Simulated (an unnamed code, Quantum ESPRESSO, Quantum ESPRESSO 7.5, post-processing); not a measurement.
## Au(111), 5 layers against a metal electrode

How does the Fermi level of Au(111), 5 layers move as charge is added against a counter-electrode?

Main program and level: Quantum ESPRESSO 7.5; plane-wave DFT, PBE, GBRV ultrasoft pseudopotentials (geometry by the unnamed code with PAW datasets; geometry under PBE).

Experimental background.

“Properties of real metallic surfaces: Effects of density functional semilocality and van der Waals nonlocality” (2017, arxiv:1702.08515) quotes from earlier work for Au (clean (111) face, which reconstructs): work function (clean (111) face, which reconstructs) 5.33 eV.

Most raw output is cut from this account.

### Step 1. Set-up

The cell holds 5 atoms: 5 Au. Its edges and angles: a = 2.885 Å, b = 2.885 Å, c = 24.422 Å, α = 90.0°, β = 90.0°, γ = 60.0°. It derives from Au. Vacuum lies along c.

### Step 2. Relaxation with the unnamed code

The geometry comes first, from a plane-wave PAW code, so that the later runs on this slab share one structure.

The input, input.yaml:

```yaml
crystal:
  lattice:
    - [2.8849956672, 0.0, 0.0]
    - [1.4424978336, 2.4984795376, 0.0]
    - [0.0, 0.0, 24.4223563932]
  atoms:
    - { symbol: Au, position: [0.6666666667, 0.6666666667, 0.3070956741] }
    - { symbol: Au, position: [0.0, 0.0, 0.4035478371] }
    - { symbol: Au, position: [0.3333333333, 0.3333333333, 0.5] }
    - { symbol: Au, position: [0.6666666667, 0.6666666667, 0.5964521629] }
    - { symbol: Au, position: [0.0, 0.0, 0.6929043259] }
kpoints:
  mp_grid: { grid: [12, 12, 1] }
hamiltonian:
  xc: pbe
scf:
  occupations: { method: fermi_dirac, width: 0.1 }
  convergence: { dr2_threshold: 1.0e-08 }
efield:
  axis: 3
  dipole_correction: true
  ramp_position: 0.97
  ramp_width: 0.04
relax:
  f_tol: 0.01
  constraints: [{ sites: [0, 1, 2] }]
output:
  write_potential: true
  write_density: true
  volumetric_format: npy
```

The run is started by

```bash
dft run input.yaml --threads 4 --pin off --max-ram 8192MiB --backend cpu --events-out ev --progress --plain --runs-dir out
```

Elapsed: 16 s, on 4 threads of Arm Neoverse V2, shared host; peak memory 0.63 GiB.

Relaxation path:

| step | energy less that of the first step (eV) | largest force component (eV/Å) |
| --- | --- | --- |
| 1 | 0.0000 | 0.5053 |
| 2 | -0.0473 | 0.2018 |
| 3 | -0.0530 | 0.0355 |
| 4 | -0.0532 | 0.0017 |

The atoms that moved most (Å):

| atom | dx | dy | dz | length |
| --- | --- | --- | --- | --- |
| Au5 | 0.000 | 0.000 | 0.265 | 0.265 |
| Au4 | 0.000 | 0.000 | 0.103 | 0.103 |

Final coordinates:

```cif
data_structure
_symmetry_space_group_name_H-M 'P 1'
_symmetry_Int_Tables_number 1
_cell_length_a 2.8850
_cell_length_b 2.8850
_cell_length_c 24.4224
_cell_angle_alpha 90.000
_cell_angle_beta 90.000
_cell_angle_gamma 60.000
_cell_volume 176.04
loop_
_atom_site_label
_atom_site_type_symbol
_atom_site_fract_x
_atom_site_fract_y
_atom_site_fract_z
_atom_site_occupancy
Au1 Au 0.66667 0.66667 0.30710 1
Au2 Au 0.00000 0.00000 0.40355 1
Au3 Au 0.33333 0.33333 0.50000 1
Au4 Au 0.66667 0.66667 0.60068 1
Au5 Au 0.00000 0.00000 0.70374 1
```

The relaxation lowers the energy by 11 meV an atom. Held were the atoms numbered 1, 2 and 3; the forces quoted are those on the free ones.

This step gave:

```
free energy                     : -65746.0055 eV
energy at zero smearing         : -65745.9765 eV
smearing term TS                : 0.05810 eV
Fermi energy                    : 7.211 eV
symmetry operations             : 6
work function of the upper face : 5.306 eV
work function of the lower face : 5.193 eV
dipole along the normal         : -0.004508 e·Å
```

### Step 3. Self-consistent run: charge -0.0216 e

ESM with bc3 puts vacuum below and a metal electrode at the cell's upper end, z = c/2, which holds the counter charge and sets the zero of potential. tot_charge counts missing electrons, so a negative value adds electrons. The energies and forces that the log prints for charged cells are not used here.

Level of this step: plane-wave DFT, PBE, GBRV ultrasoft pseudopotentials (Quantum ESPRESSO 7.5).

The input, q0.in:

```
&control
  prefix = 'q0'
  outdir = './out'
  pseudo_dir = './pseudo'
  calculation = 'scf'
  tprnfor = .true.
/
&system
  ibrav = 0
  nat = 5
  ntyp = 1
  ecutwfc = 40
  ecutrho = 200
  occupations = 'smearing'
  smearing = 'mv'
  degauss = 0.02
  assume_isolated = 'esm'
  esm_bc = 'bc3'
  tot_charge = -0.0216
/
&electrons
  conv_thr = 1e-08
  mixing_beta = 0.4
  electron_maxstep = 120
  mixing_mode = 'local-TF'
/
ATOMIC_SPECIES
  Au  196.9666  au_pbe_v1.uspp.F.UPF
CELL_PARAMETERS angstrom
  2.88499566719813 0.00000000000000 0.00000000000000
  1.44249783359907 2.49847953760162 0.00000000000000
  0.00000000000000 0.00000000000000 24.42235639320000
ATOMIC_POSITIONS crystal
  Au  0.666666666667 0.666666666667 -0.136902046916
  Au  0.000000000000 0.000000000000 -0.040449883916
  Au  0.333333333333 0.333333333333 0.056002278984
  Au  0.666666666667 0.666666666667 0.156679391927
  Au  -0.000000000000 -0.000000000000 0.259740316562
K_POINTS automatic
  12 12 1 0 0 0
```

The run is started by

```bash
OMP_NUM_THREADS=1 mpirun -n 4 pw.x -nk 4 -in q0.in > q0.out
```

This step gave:

- Fermi energy: -2.986 eV
- vacuum line at the lower end of the cell, over the Fermi level: 5.212 eV
- slope of the potential above: -0.5399 eV/Å
- vacuum line at the upper end of the cell, over the Fermi level: 2.987 eV

The potential energy, planar mean oscillates, so the rows of the table below give means over windows of 1.24 Å about each position, cut where the curve ends. Its maxima inside the range that stand out by 2 % of the span (Å: eV): -3.4: -1.82, -2.1: 0.440, -1.0: -2.17, 0.2: 0.370, 1.4: -2.06, 2.6: 1.10, 3.8: -2.08, 5.1: 1.58, 6.3: -1.65, 8.5: 4.80. Its minima: -3.7: -2.49, -2.9: -2.65, -1.5: -3.00, -0.6: -2.99, 0.9: -2.90, 1.8: -2.88, 3.4: -2.85, 4.3: -2.84, 5.9: -2.43, 6.8: -2.32.

Electrostatic potential energy of an electron; zero at the Fermi level. Table of potential energy, planar mean by z; means over each step:

| z (Å) | potential energy, planar mean (eV) |
| --- | --- |
| -11.59 | 5.21 |
| -10.35 | 5.21 |
| -9.11 | 5.21 |
| -7.87 | 5.21 |
| -6.63 | 5.20 |
| -5.39 | 4.87 |
| -4.15 | 0.0289 |
| -2.91 | -1.80 |
| -1.67 | -1.61 |
| -0.43 | -1.85 |
| 0.81 | -1.78 |
| 2.05 | -1.33 |
| 3.29 | -1.67 |
| 4.53 | -1.14 |
| 5.77 | -1.17 |
| 7.01 | -0.455 |
| 8.25 | 4.55 |
| 9.49 | 4.43 |
| 10.73 | 3.79 |
| 11.97 | 3.25 |

The run needed 26 iterations to bring the estimated error under 1e-08 Ry.

Inside the slab this potential holds the local part of the pseudopotentials, which can be repulsive at the nuclei; only its value in the vacuum has a meaning of its own.

Gauss's law asks for a slope of 180.95 q/A = -0.542 eV/Å in the gap; the run gives -0.540.

### Step 4. SCF with pw.x: charge -0.0108 e

The charge is stepped; where the run before has converged, its density is the start.

q1.in, as its differences from the input of step 3:

```diff
@@ -1,3 +1,3 @@
 &control
-  prefix = 'q0'
+  prefix = 'q1'
   outdir = './out'
@@ -18,3 +18,3 @@
   esm_bc = 'bc3'
-  tot_charge = -0.0216
+  tot_charge = -0.0108
 /
@@ -25,2 +25,3 @@
   mixing_mode = 'local-TF'
+  startingpot = 'file'
 /
```

The run is started by

```bash
cp -r out/q0.save out/q1.save
OMP_NUM_THREADS=1 mpirun -n 4 pw.x -nk 4 -in q1.in > q1.out
```

Hardware: 4 MPI ranks.

Read from the output:

- Fermi energy: -4.154 eV
- vacuum line at the lower end of the cell, over the Fermi level: 5.220 eV
- slope of the potential above: -0.2699 eV/Å
- vacuum line at the upper end of the cell, over the Fermi level: 4.155 eV

The electrode's potential over the Fermi level goes from 2.987 to 4.155 eV, the far face's from 5.212 to 5.220 eV.

### Step 5. Self-consistent run

q2.in, as its differences from the input of step 4:

```diff
@@ -1,3 +1,3 @@
 &control
-  prefix = 'q1'
+  prefix = 'q2'
   outdir = './out'
@@ -18,3 +18,3 @@
   esm_bc = 'bc3'
-  tot_charge = -0.0108
+  tot_charge = 0.0
 /
```

The run is started by

```bash
cp -r out/q1.save out/q2.save
OMP_NUM_THREADS=1 mpirun -n 4 pw.x -nk 4 -in q2.in > q2.out
```

Hardware: 4 MPI ranks.

Read from the output:

- Fermi energy: -5.338 eV
- vacuum line at the lower end of the cell, over the Fermi level: 5.217 eV
- slope of the potential above: 1.49e-4 eV/Å
- vacuum line at the upper end of the cell, over the Fermi level: 5.338 eV

The run needed 26 iterations to bring the estimated error under 1e-08 Ry.

The electrode's potential over the Fermi level goes from 4.155 to 5.338 eV, the far face's from 5.220 to 5.217 eV.

### Step 6. Ground state: charge 0.0108 e

q3.in, as its differences from the input of step 5:

```diff
@@ -1,3 +1,3 @@
 &control
-  prefix = 'q2'
+  prefix = 'q3'
   outdir = './out'
@@ -18,3 +18,3 @@
   esm_bc = 'bc3'
-  tot_charge = 0.0
+  tot_charge = 0.0108
 /
```

The run is started by

```bash
cp -r out/q2.save out/q3.save
OMP_NUM_THREADS=1 mpirun -n 4 pw.x -nk 4 -in q3.in > q3.out
```

Read from the output:

```
Fermi energy                                                   : -6.533 eV
vacuum line at the lower end of the cell, over the Fermi level : 5.219 eV
slope of the potential above                                   : 0.2703 eV/Å
vacuum line at the upper end of the cell, over the Fermi level : 6.532 eV
```

The electrode's potential over the Fermi level goes from 5.338 to 6.532 eV, the far face's from 5.217 to 5.219 eV.

### Step 7. Self-consistent run: charge 0.0216 e

q4.in, as its differences from the input of step 6:

```diff
@@ -1,3 +1,3 @@
 &control
-  prefix = 'q3'
+  prefix = 'q4'
   outdir = './out'
@@ -18,3 +18,3 @@
   esm_bc = 'bc3'
-  tot_charge = 0.0108
+  tot_charge = 0.0216
 /
```

The run is started by

```bash
cp -r out/q3.save out/q4.save
OMP_NUM_THREADS=1 mpirun -n 4 pw.x -nk 4 -in q4.in > q4.out
```

Numbers from this step:

```
Fermi energy                                                   : -7.741 eV
vacuum line at the lower end of the cell, over the Fermi level : 5.224 eV
slope of the potential above                                   : 0.5404 eV/Å
vacuum line at the upper end of the cell, over the Fermi level : 7.740 eV
```

The electrode's potential over the Fermi level goes from 6.532 to 7.740 eV, the far face's from 5.219 to 5.224 eV.

### Step 8. Self-consistent run: charge 0.0432 e

q5.in, as its differences from the input of step 7:

```diff
@@ -1,3 +1,3 @@
 &control
-  prefix = 'q4'
+  prefix = 'q5'
   outdir = './out'
@@ -18,3 +18,3 @@
   esm_bc = 'bc3'
-  tot_charge = 0.0216
+  tot_charge = 0.0432
 /
```

The run is started by

```bash
cp -r out/q4.save out/q5.save
OMP_NUM_THREADS=1 mpirun -n 4 pw.x -nk 4 -in q5.in > q5.out
```

Read from the output:

| Property | Result |
| --- | --- |
| Fermi energy | -10.18 eV |
| vacuum line at the lower end of the cell, over the Fermi level | 5.228 eV |
| slope of the potential above | 1.081 eV/Å |
| vacuum line at the upper end of the cell, over the Fermi level | 10.18 eV |

The electrode's potential over the Fermi level goes from 7.740 to 10.178 eV, the far face's from 5.224 to 5.228 eV.

Gauss's law asks for a slope of 180.95 q/A = 1.084 eV/Å in the gap; the run gives 1.081.

Each curve counts from the Fermi level of its own run.

The potential energy (potential at -0.0216 e) oscillates, so the rows of the table below give means over windows of 1.24 Å about each position, cut where the curve ends. Its maxima inside the range that stand out by 2 % of the span (Å: eV): -3.4: -1.82, -2.1: 0.440, -1.0: -2.17, 0.2: 0.370, 1.4: -2.06, 2.6: 1.10, 3.8: -2.08, 5.1: 1.58, 6.3: -1.65, 8.5: 4.80. Its minima: -3.7: -2.49, -2.9: -2.65, -1.5: -3.00, -0.6: -2.99, 0.9: -2.90, 1.8: -2.88, 3.4: -2.85, 4.3: -2.84, 5.9: -2.43, 6.8: -2.32.

The runs together. Potential energy against z; means over each step:

| z (Å) | potential at -0.0216 e (eV) | potential at -0.0108 e (eV) | potential at 0 e (eV) | potential at 0.0108 e (eV) | potential at 0.0216 e (eV) | potential at 0.0432 e (eV) |
| --- | --- | --- | --- | --- | --- | --- |
| -11.59 | 5.21 | 5.22 | 5.22 | 5.22 | 5.22 | 5.23 |
| -10.35 | 5.21 | 5.22 | 5.22 | 5.22 | 5.22 | 5.23 |
| -9.11 | 5.21 | 5.22 | 5.22 | 5.22 | 5.22 | 5.23 |
| -7.87 | 5.21 | 5.22 | 5.22 | 5.22 | 5.22 | 5.23 |
| -6.63 | 5.20 | 5.21 | 5.21 | 5.21 | 5.21 | 5.22 |
| -5.39 | 4.87 | 4.88 | 4.88 | 4.88 | 4.88 | 4.89 |
| -4.15 | 0.0289 | 0.0373 | 0.0342 | 0.0350 | 0.0382 | 0.0391 |
| -2.91 | -1.80 | -1.79 | -1.79 | -1.79 | -1.79 | -1.79 |
| -1.67 | -1.61 | -1.61 | -1.61 | -1.61 | -1.61 | -1.61 |
| -0.43 | -1.85 | -1.84 | -1.84 | -1.84 | -1.84 | -1.85 |
| 0.81 | -1.78 | -1.78 | -1.78 | -1.78 | -1.78 | -1.79 |
| 2.05 | -1.33 | -1.33 | -1.33 | -1.34 | -1.34 | -1.34 |
| 3.29 | -1.67 | -1.67 | -1.67 | -1.67 | -1.67 | -1.67 |
| 4.53 | -1.14 | -1.13 | -1.13 | -1.13 | -1.13 | -1.12 |
| 5.77 | -1.17 | -1.16 | -1.15 | -1.14 | -1.13 | -1.11 |
| 7.01 | -0.455 | -0.441 | -0.428 | -0.414 | -0.398 | -0.366 |
| 8.25 | 4.55 | 4.69 | 4.84 | 5.00 | 5.17 | 5.51 |
| 9.49 | 4.43 | 4.87 | 5.32 | 5.78 | 6.26 | 7.22 |
| 10.73 | 3.79 | 4.55 | 5.34 | 6.13 | 6.94 | 8.57 |
| 11.97 | 3.25 | 4.29 | 5.34 | 6.40 | 7.48 | 9.65 |

### Step 9. Potential against charge, and the capacitance

Read from the output:

| Item | Value |
| --- | --- |
| mean capacitance (straight-line fit) | 2.002 μF/cm² |
| effective gap ε₀/C | 4.423 Å |

Table of electrode's potential less the Fermi level by charge of the slab:

| charge of the slab (1e13 e/cm²) | electrode's potential less the Fermi level (eV) |
| --- | --- |
| -3.00 | 2.99 |
| -1.50 | 4.15 |
| 0.00 | 5.34 |
| 1.50 | 6.53 |
| 3.00 | 7.74 |
| 5.99 | 10.2 |

Differential capacitance against charge of the slab:

| charge of the slab (1e13 e/cm²) | differential capacitance (μF/cm²) |
| --- | --- |
| -2.25 | 2.06 |
| -0.75 | 2.03 |
| 0.75 | 2.01 |
| 2.25 | 1.99 |
| 4.49 | 1.97 |

### Step 10. SCF with pw.x: constant Fermi level -4.0 eV

GC-SCF turns the question round: the Fermi level is set (gcscf_mu, against the electrode) and the charge is found.

mu0.in, as its differences from the input of step 8:

```diff
@@ -1,3 +1,3 @@
 &control
-  prefix = 'q5'
+  prefix = 'mu0'
   outdir = './out'
@@ -18,10 +18,14 @@
   esm_bc = 'bc3'
-  tot_charge = 0.0432
+  lgcscf = .true.
+  gcscf_mu = -4.0
+  gcscf_conv_thr = 0.001
 /
 &electrons
-  conv_thr = 1e-08
-  mixing_beta = 0.4
-  electron_maxstep = 120
-  mixing_mode = 'local-TF'
-  startingpot = 'file'
+  conv_thr = 1e-09
+  mixing_beta = 0.2
+  electron_maxstep = 160
+  mixing_mode = 'TF'
+  diagonalization = 'rmm-davidson'
+  diago_rmm_conv = .false.
+  diago_full_acc = .true.
 /
```

The run is started by

```bash
OMP_NUM_THREADS=1 mpirun -n 4 pw.x -nk 4 -in mu0.in > mu0.out
```

Read from the output:

```
Fermi energy                                                   : -4.000 eV
charge found by GC-SCF                                         : -0.01220 e
vacuum line at the lower end of the cell, over the Fermi level : 5.203 eV
slope of the potential above                                   : -0.3048 eV/Å
vacuum line at the upper end of the cell, over the Fermi level : 4.001 eV
```

The potential energy, planar mean oscillates, so the rows of the table below give means over windows of 1.24 Å about each position, cut where the curve ends. Its maxima inside the range that stand out by 2 % of the span (Å: eV): -3.4: -1.82, -2.1: 0.432, -1.0: -2.18, 0.2: 0.363, 1.4: -2.07, 2.6: 1.09, 3.8: -2.08, 5.1: 1.58, 6.3: -1.65, 8.7: 4.97. Its minima: -3.7: -2.50, -2.9: -2.66, -1.5: -3.01, -0.6: -3.00, 0.9: -2.91, 1.8: -2.89, 3.4: -2.85, 4.3: -2.84, 5.9: -2.42, 6.8: -2.31.

Electrostatic potential energy of an electron; zero at the Fermi level. Table of potential energy, planar mean by z; means over each step:

| z (Å) | potential energy, planar mean (eV) |
| --- | --- |
| -11.59 | 5.20 |
| -10.35 | 5.20 |
| -9.11 | 5.20 |
| -7.87 | 5.20 |
| -6.63 | 5.19 |
| -5.39 | 4.86 |
| -4.15 | 0.0204 |
| -2.91 | -1.81 |
| -1.67 | -1.62 |
| -0.43 | -1.85 |
| 0.81 | -1.79 |
| 2.05 | -1.34 |
| 3.29 | -1.68 |
| 4.53 | -1.14 |
| 5.77 | -1.17 |
| 7.01 | -0.446 |
| 8.25 | 4.67 |
| 9.49 | 4.81 |
| 10.73 | 4.45 |
| 11.97 | 4.15 |

Gauss's law asks for a slope of 180.95 q/A = -0.306 eV/Å in the gap; the run gives -0.305.

### Step 11. SCF with pw.x: constant Fermi level -6.0 eV

mu1.in, as its differences from the input of step 10:

```diff
@@ -1,3 +1,3 @@
 &control
-  prefix = 'mu0'
+  prefix = 'mu1'
   outdir = './out'
@@ -19,3 +19,3 @@
   lgcscf = .true.
-  gcscf_mu = -4.0
+  gcscf_mu = -6.0
   gcscf_conv_thr = 0.001
```

The run is started by

```bash
OMP_NUM_THREADS=1 mpirun -n 4 pw.x -nk 4 -in mu1.in > mu1.out
```

Read from the output:

```
Fermi energy                                                   : -6.000 eV
charge found by GC-SCF                                         : 0.006002 e
vacuum line at the lower end of the cell, over the Fermi level : 5.213 eV
slope of the potential above                                   : 0.1503 eV/Å
vacuum line at the upper end of the cell, over the Fermi level : 6.000 eV
```

Gauss's law asks for a slope of 180.95 q/A = 0.151 eV/Å in the gap; the run gives 0.150.

[end of part 1 of 2]

[Logs are printed without paths, hosts, clocks, repeated set-up lines and the standing remarks that a program may print on its own settings, such as how far it seeks lower states.]

[Hosts, paths, dates, database ids (printed as entryN), source tags and the programs' standing remarks are cut or masked in the printed files.]

[Maps of the electrostatic potential energy from the unnamed code leave out the sawtooth potential of an applied field or a dipole correction, so their vacuum need not be flat; planar profiles and work functions include it.]
